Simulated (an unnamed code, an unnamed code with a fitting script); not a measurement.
An input for the unnamed code (AlHO2 (P2_1/m)):

```yaml
crystal:
  lattice:
    - [2.8460669854, 0.0, 0.2675036872]
    - [0.0, 3.7243016903, 0.0]
    - [-0.5443230153, 0.0, 5.6969078007]
  atoms:
    - { symbol: Al, position: [0.7495268425, 0.25, 0.3593130047] }
    - { symbol: Al, position: [0.2504731575, 0.75, 0.6406869953] }
    - { symbol: H, position: [0.248173405, 0.25, -0.0165947023] }
    - { symbol: H, position: [0.751826595, 0.75, 1.0165947023] }
    - { symbol: O, position: [0.2502041041, 0.25, 0.5836073558] }
    - { symbol: O, position: [0.7497958959, 0.75, 0.4163926442] }
    - { symbol: O, position: [0.2489108694, 0.25, 0.1541600975] }
    - { symbol: O, position: [0.7510891306, 0.75, 0.8458399025] }
kpoints:
  mp_grid: { grid: [5, 4, 3] }
hamiltonian:
  xc: lda
  pseudopotentials: { kind: nc, xc_functional: pbe }
scf:
  occupations: { method: fixed }
  lower_state_search: "off"
  convergence: { dr2_threshold: 1.0e-09 }
output:
  rpa_energy:
    ecut_chi_ladder: [156, 182, 208, 234, 260]
    long_wavelength: optical_limit
    n_empty_bands: 205
basis:
  ecutwfc: 1240.0
  xc_grid: 3
```

```sh
dft run input.yaml --threads 32 --pin off --max-ram 82944MiB --backend cuda --events-out ev --progress --plain --runs-dir out --devices 1 --max-vram 78GiB
```

How long will it take on 1 × NVIDIA GB200 (shared by 2 runs) with 32 threads of Arm Neoverse V2, shared host, and how much memory?

It took 46 s; on shared hardware allow 23 s to 93 s. Peak host memory was 2.4 GiB.

[Paths, hosts, dates, memory and timing lines, banners, echoed tables and standing remarks are left out of the program output.]

[Logs are printed without paths, hosts, clocks, repeated set-up lines and the standing remarks that a program may print on its own settings, such as how far it seeks lower states.]

[Runs of the session that timed out or met a known fault of the program may be left out.]

[Hosts, paths, dates, database ids (printed as entryN), source tags and the programs' standing remarks are cut or masked in the printed files.]
